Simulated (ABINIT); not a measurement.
# Iridium (Fm-3m): phonons and their coupling to the electrons

Wanted: the coupling constant λ of Iridium (Fm-3m) at ambient pressure.

Method: DFT LDA, scalar-relativistic, plane waves, PseudoDojo norm-conserving pseudopotentials, in ABINIT 10.8.3.

The database entry behind the starting cell differs from later determinations by our own check (0.1 to 0.3 % short, probably kX units), so it need not match the best structure at ambient conditions.

## 1. The starting structure

The structure is cubic, space group Fm-3m (No. 225). The conventional cell has a = 3.831 Å, b = 3.831 Å, c = 3.831 Å, α = 90.00°, β = 90.00°, γ = 90.00°. Nearest to Ir lie 12 Ir at 2.71 Å.

## 2. A first look

A first run with smearing and empty bands tells whether the crystal has a gap, which decides between fixed occupations and smearing later on.

probe.abi

```
# ground state
tolvrs 1.0d-08
prtden 1
prtwf 1

# basis, mesh and filling
ecut 30.0
ngkpt 8 8 8
nshiftk 1
shiftk 0.0 0.0 0.0
istwfk *1
occopt 7
tsmear 0.005
nband 15
nstep 100
diemac 9.0
prtebands 0
prtgsr 0

# cell and atoms
acell 3*1.0 Angstrom
rprim 
    0.0 1.9156 1.9156
    1.9156 0.0 1.9156
    1.9156 1.9156 0.0
ntypat 1
znucl 77
natom 1
typat 1
xred 
    0.0 0.0 0.0
pp_dirpath "./pseudo"
pseudos "Ir.upf"
```

On the command line:

```console
$ OMP_NUM_THREADS=1 mpirun -n 4 abinit probe.abi > probe.log
```

Numbers of over 12 decimals in the logs are rounded to 6 here.

probe.abo, the main output file:

```text
[banners, grids, parts of the stress and lines that vanish by symmetry left out]
- input  file    -> probe.abi
- output file    -> probe.abo
- root for input  files -> probei
[...]
Symmetries : space group Fm -3 m (#225); Bravais cF (face-center cubic)
[...]
mpw =         755          nfft =       19683          nkpt =          29
[...]
== DATASET  1 ==================================================================
[...]
cutoff_energies: {ecut:  30.0, pawecutdg:  -1.0, }
[...]
ETOT  1  -114.93559318650    -1.149E+02 2.719E-01 1.254E+01
 ETOT  2  -114.95718325045    -2.159E-02 5.079E-02 6.318E+00
 ETOT  3  -114.95913382476    -1.951E-03 1.859E-02 2.818E-03
 ETOT  4  -114.95913538086    -1.556E-06 4.072E-03 3.639E-05
 ETOT  5  -114.95913539186    -1.100E-08 2.094E-03 2.017E-07
 ETOT  6  -114.95913539192    -5.157E-11 5.466E-04 1.884E-10
 At SCF step    6       vres2   =  1.88E-10 < tolvrs=  1.00E-08 =>converged.
[...]
sigma(1 1)=  2.00665767E-04  sigma(3 2)=  0.00000000E+00
  sigma(2 2)=  2.00665767E-04  sigma(3 1)=  0.00000000E+00
  sigma(3 3)=  2.00665767E-04  sigma(2 1)=  0.00000000E+00
[...]
convergence: {deltae: -5.157E-11, res2:  1.884E-10, residm:  5.466E-04, diffor: null, }
etotal    :  -1.14959135E+02
[...]
sigma(1 1)=  2.00665767E-04  sigma(3 2)=  0.00000000E+00
  sigma(2 2)=  2.00665767E-04  sigma(3 1)=  0.00000000E+00
  sigma(3 3)=  2.00665767E-04  sigma(2 1)=  0.00000000E+00
[...]
- sigma(1 1)=  5.90379068E+00  sigma(3 2)=  0.00000000E+00
- sigma(2 2)=  5.90379068E+00  sigma(3 1)=  0.00000000E+00
- sigma(3 3)=  5.90379068E+00  sigma(2 1)=  0.00000000E+00
[...]
fcart     -0.0000000000E+00 -0.0000000000E+00 -0.0000000000E+00
           strten      2.0066576662E-04  2.0066576662E-04  2.0066576662E-04
================================================================================

[key lines of the parts left out:]
pressure_GPa:  -5.9038E+00
```

Run time: 3.5 s. Hardware: 4 MPI ranks of Arm Neoverse V2, shared host.

Numbers from this step:

```
volume per atom   : 14.06 Å³
pressure          : -5.904 GPa
gap on the k-mesh : 0 eV
```

No gap opens on this mesh, so smearing is kept; the printed pressure holds the stress of the finite basis too.

## 3. Relaxation

The harmonic expansion needs vanishing forces, and a free crystal bears no stress, so cell and atoms are brought to rest. Stress is more sensitive to the basis than forces are: the last 3 Ha under the cutoff are smoothed with ecutsm, and the cutoff is raised above that of the later runs.

relax.abi

```
# relaxation
ionmov 2
optcell 2
dilatmx 1.08
ntime 40
tolmxf 1.0d-05
tolvrs 1.0d-14
prtwf 0
prtden 0
chksymtnons 0

# basis, mesh and filling
ecut 38.0
ecutsm 3.0
ngkpt 12 12 12
nshiftk 1
shiftk 0.0 0.0 0.0
istwfk *1
occopt 7
tsmear 0.01
nband 15
nstep 100
diemac 1000000.0
prtebands 0
prtgsr 0

# cell and atoms
acell 3*1.0 Angstrom
rprim 
    0.0 1.9156 1.9156
    1.9156 0.0 1.9156
    1.9156 1.9156 0.0
ntypat 1
znucl 77
natom 1
typat 1
xred 
    0.0 0.0 0.0
pp_dirpath "./pseudo"
pseudos "Ir.upf"
```

On the command line:

```console
$ OMP_NUM_THREADS=1 mpirun -n 4 abinit relax.abi > relax.log
```

relax.abo, the main output file:

```text
[banners, grids, parts of the stress and lines that vanish by symmetry left out]
- input  file    -> relax.abi
- output file    -> relax.abo
- root for input  files -> relaxi
[...]
Symmetries : space group Fm -3 m (#225); Bravais cF (face-center cubic)
[...]
mpw =        1363          nfft =       32768          nkpt =          72
[...]
== DATASET  1 ==================================================================
[...]
cutoff_energies: {ecut:  38.0, pawecutdg:  -1.0, }
[...]
ETOT  1  -114.93139613656    -1.149E+02 2.941E-01 2.216E+01
 ETOT  2  -114.96111210419    -2.972E-02 8.791E-02 9.916E+00
 ETOT  3  -114.96296051187    -1.848E-03 2.582E-02 9.449E-03
 ETOT  4  -114.96296320639    -2.695E-06 4.639E-03 1.455E-04
 ETOT  5  -114.96296323309    -2.670E-08 2.665E-03 3.799E-07
[...]
At SCF step    9       vres2   =  3.09E-15 < tolvrs=  1.00E-14 =>converged.
[...]
sigma(1 1)=  2.44914395E-04  sigma(3 2)=  0.00000000E+00
  sigma(2 2)=  2.44914395E-04  sigma(3 1)=  0.00000000E+00
  sigma(3 3)=  2.44914395E-04  sigma(2 1)=  0.00000000E+00
[...]
convergence: {deltae: -2.998E-12, res2:  3.091E-15, residm:  2.454E-04, diffor: null, }
etotal    :  -1.14962963E+02
[...]
ETOT  1  -114.95955132606    -1.150E+02 6.521E-03 2.088E+01
[...]
At SCF step    8       vres2   =  9.86E-16 < tolvrs=  1.00E-14 =>converged.
[...]
sigma(1 1)= -4.96674904E-05  sigma(3 2)=  0.00000000E+00
  sigma(2 2)= -4.96674904E-05  sigma(3 1)=  0.00000000E+00
  sigma(3 3)= -4.96674904E-05  sigma(2 1)=  0.00000000E+00
[...]
convergence: {deltae: -1.450E-12, res2:  9.863E-16, residm:  1.992E-05, diffor: null, }
etotal    :  -1.14963173E+02
[...]
ETOT  1  -114.96308007984    -1.150E+02 2.323E-05 5.806E-01
[...]
At SCF step    7       vres2   =  2.94E-15 < tolvrs=  1.00E-14 =>converged.
[...]
sigma(1 1)=  1.55831624E-06  sigma(3 2)=  0.00000000E+00
  sigma(2 2)=  1.55831624E-06  sigma(3 1)=  0.00000000E+00
  sigma(3 3)=  1.55831624E-06  sigma(2 1)=  0.00000000E+00
[...]
convergence: {deltae:  1.378E-12, res2:  2.938E-15, residm:  4.435E-06, diffor: null, }
etotal    :  -1.14963181E+02
[...]
ETOT  1  -114.96318087608    -1.150E+02 3.261E-06 5.400E-04
[...]
ETOT  5  -114.96318096988    -1.492E-12 1.775E-06 4.320E-12
 ETOT  6  -114.96318096988    -4.832E-13 1.174E-06 2.608E-15
 At SCF step    6       vres2   =  2.61E-15 < tolvrs=  1.00E-14 =>converged.
[...]
sigma(1 1)=  9.28148624E-09  sigma(3 2)=  0.00000000E+00
  sigma(2 2)=  9.28148622E-09  sigma(3 1)=  0.00000000E+00
  sigma(3 3)=  9.28148620E-09  sigma(2 1)=  0.00000000E+00
[...]
convergence: {deltae: -4.832E-13, res2:  2.608E-15, residm:  1.174E-06, diffor: null, }
etotal    :  -1.14963181E+02
[...]
At Broyd/MD step   4, gradients are converged :
[...]
sigma(1 1)=  9.28148624E-09  sigma(3 2)=  0.00000000E+00
  sigma(2 2)=  9.28148622E-09  sigma(3 1)=  0.00000000E+00
  sigma(3 3)=  9.28148620E-09  sigma(2 1)=  0.00000000E+00
[...]
- sigma(1 1)=  2.73070753E-04  sigma(3 2)=  0.00000000E+00
- sigma(2 2)=  2.73070752E-04  sigma(3 1)=  0.00000000E+00
- sigma(3 3)=  2.73070752E-04  sigma(2 1)=  0.00000000E+00
[...]
fcart     -0.0000000000E+00 -0.0000000000E+00 -0.0000000000E+00
           strten      9.2814862393E-09  9.2814862185E-09  9.2814862046E-09
================================================================================

[key lines of the parts left out:]
pressure_GPa:  -2.7307E-04
Total energy (etotal) [Ha]= -1.14963180969880E+02
```

The job ended after 23 s (4 MPI ranks).

Step by step:

```tsv
step	energy less that of the first step (eV)	largest force (eV/Å)	volume (Å³)
1	0.0000	0.0000	14.06
2	-0.0057	0.0000	13.75
3	-0.0059	0.0000	13.80
4	-0.0059	0.0000	13.80
```

```tsv
conventional cell, symmetrised	before	after	change
a (Å)	3.831	3.808	-0.6 %
b (Å)	3.831	3.808	-0.6 %
c (Å)	3.831	3.808	-0.6 %
volume (Å³/atom)	14.06	13.80	-1.8 %
```

Final coordinates:

```xyz
1
Lattice="0.0000 1.9038 1.9038 1.9038 0.0000 1.9038 1.9038 1.9038 0.0000" Properties=species:S:1:pos:R:3 pbc="T T T"
Ir    0.0000    0.0000    0.0000
```

Read from the output:

| Property | Result |
| --- | --- |
| volume per atom | 13.80 Å³ |
| pressure | -2.73e-4 GPa |

The volume changes by -1.8 % in this run and stands -1.8 % from the first cell.

## 4. Ground state

First-order wavefunctions inherit every error of the ground state, hence the very tight tolvrs. Smearing stays on, as the first look found no gap above 0.3 eV.

gs.abi

```
# ground state
tolvrs 1.0d-16
prtden 1
prtwf 1

# basis, mesh and filling
ecut 30.0
ngkpt 12 12 12
nshiftk 1
shiftk 0.0 0.0 0.0
istwfk *1
occopt 7
tsmear 0.01
nband 15
nstep 100
diemac 1000000.0
prtebands 0
prtgsr 0

# cell and atoms
acell 3*1.0 Angstrom
rprim 
    0.0 1.903783856 1.903783856
    1.903783856 0.0 1.903783856
    1.903783856 1.903783856 0.0
ntypat 1
znucl 77
natom 1
typat 1
xred 
    0.0 0.0 0.0
pp_dirpath "./pseudo"
pseudos "Ir.upf"
```

On the command line:

```console
$ OMP_NUM_THREADS=1 mpirun -n 4 abinit gs.abi > gs.log
```

gs.abo, the main output file:

```text
[banners, grids, parts of the stress and lines that vanish by symmetry left out]
- input  file    -> gs.abi
- output file    -> gs.abo
- root for input  files -> gsi
[...]
Symmetries : space group Fm -3 m (#225); Bravais cF (face-center cubic)
[...]
mpw =         751          nfft =       19683          nkpt =          72
[...]
== DATASET  1 ==================================================================
[...]
cutoff_energies: {ecut:  30.0, pawecutdg:  -1.0, }
[...]
ETOT  1  -114.93410199424    -1.149E+02 2.416E-01 1.327E+01
 ETOT  2  -114.96125499115    -2.715E-02 2.920E-02 5.894E+00
 ETOT  3  -114.96305437206    -1.799E-03 4.954E-03 7.439E-03
 ETOT  4  -114.96305707290    -2.701E-06 2.844E-03 9.172E-05
 ETOT  5  -114.96305710036    -2.746E-08 1.464E-03 3.257E-07
[...]
ETOT  9  -114.96305710044    -1.847E-13 8.377E-04 8.721E-16
 ETOT 10  -114.96305710044    -3.268E-13 2.691E-04 5.544E-20
 At SCF step   10       vres2   =  5.54E-20 < tolvrs=  1.00E-16 =>converged.
[...]
sigma(1 1)=  1.58127120E-05  sigma(3 2)=  0.00000000E+00
  sigma(2 2)=  1.58127120E-05  sigma(3 1)=  0.00000000E+00
  sigma(3 3)=  1.58127120E-05  sigma(2 1)=  0.00000000E+00
[...]
convergence: {deltae: -3.268E-13, res2:  5.544E-20, residm:  2.691E-04, diffor: null, }
etotal    :  -1.14963057E+02
[...]
sigma(1 1)=  1.58127120E-05  sigma(3 2)=  0.00000000E+00
  sigma(2 2)=  1.58127120E-05  sigma(3 1)=  0.00000000E+00
  sigma(3 3)=  1.58127120E-05  sigma(2 1)=  0.00000000E+00
[...]
- sigma(1 1)=  4.65226048E-01  sigma(3 2)=  0.00000000E+00
- sigma(2 2)=  4.65226048E-01  sigma(3 1)=  0.00000000E+00
- sigma(3 3)=  4.65226048E-01  sigma(2 1)=  0.00000000E+00
[...]
fcart     -0.0000000000E+00 -0.0000000000E+00 -0.0000000000E+00
           strten      1.5812711955E-05  1.5812711955E-05  1.5812711955E-05
================================================================================

[key lines of the parts left out:]
pressure_GPa:  -4.6523E-01
```

Wall time 8.1 s (4 MPI ranks); 32 s of CPU time.

This step gave:

| Quantity | Value |
| --- | --- |
| pressure | -0.4652 GPa |

The cell stands at -0.47 GPa: the relaxation ran with a smoothed and higher cutoff, and the difference is a stress of the finite basis.

[end of part 1 of 5]

[Host names and launcher messages were left out of these logs when they were recorded.]

[Logs are printed without paths, hosts, clocks, repeated set-up lines and the standing remarks that a program may print on its own settings, such as how far it seeks lower states.]

[Hosts, paths, dates, database ids (printed as entryN), source tags and the programs' standing remarks are cut or masked in the printed files.]
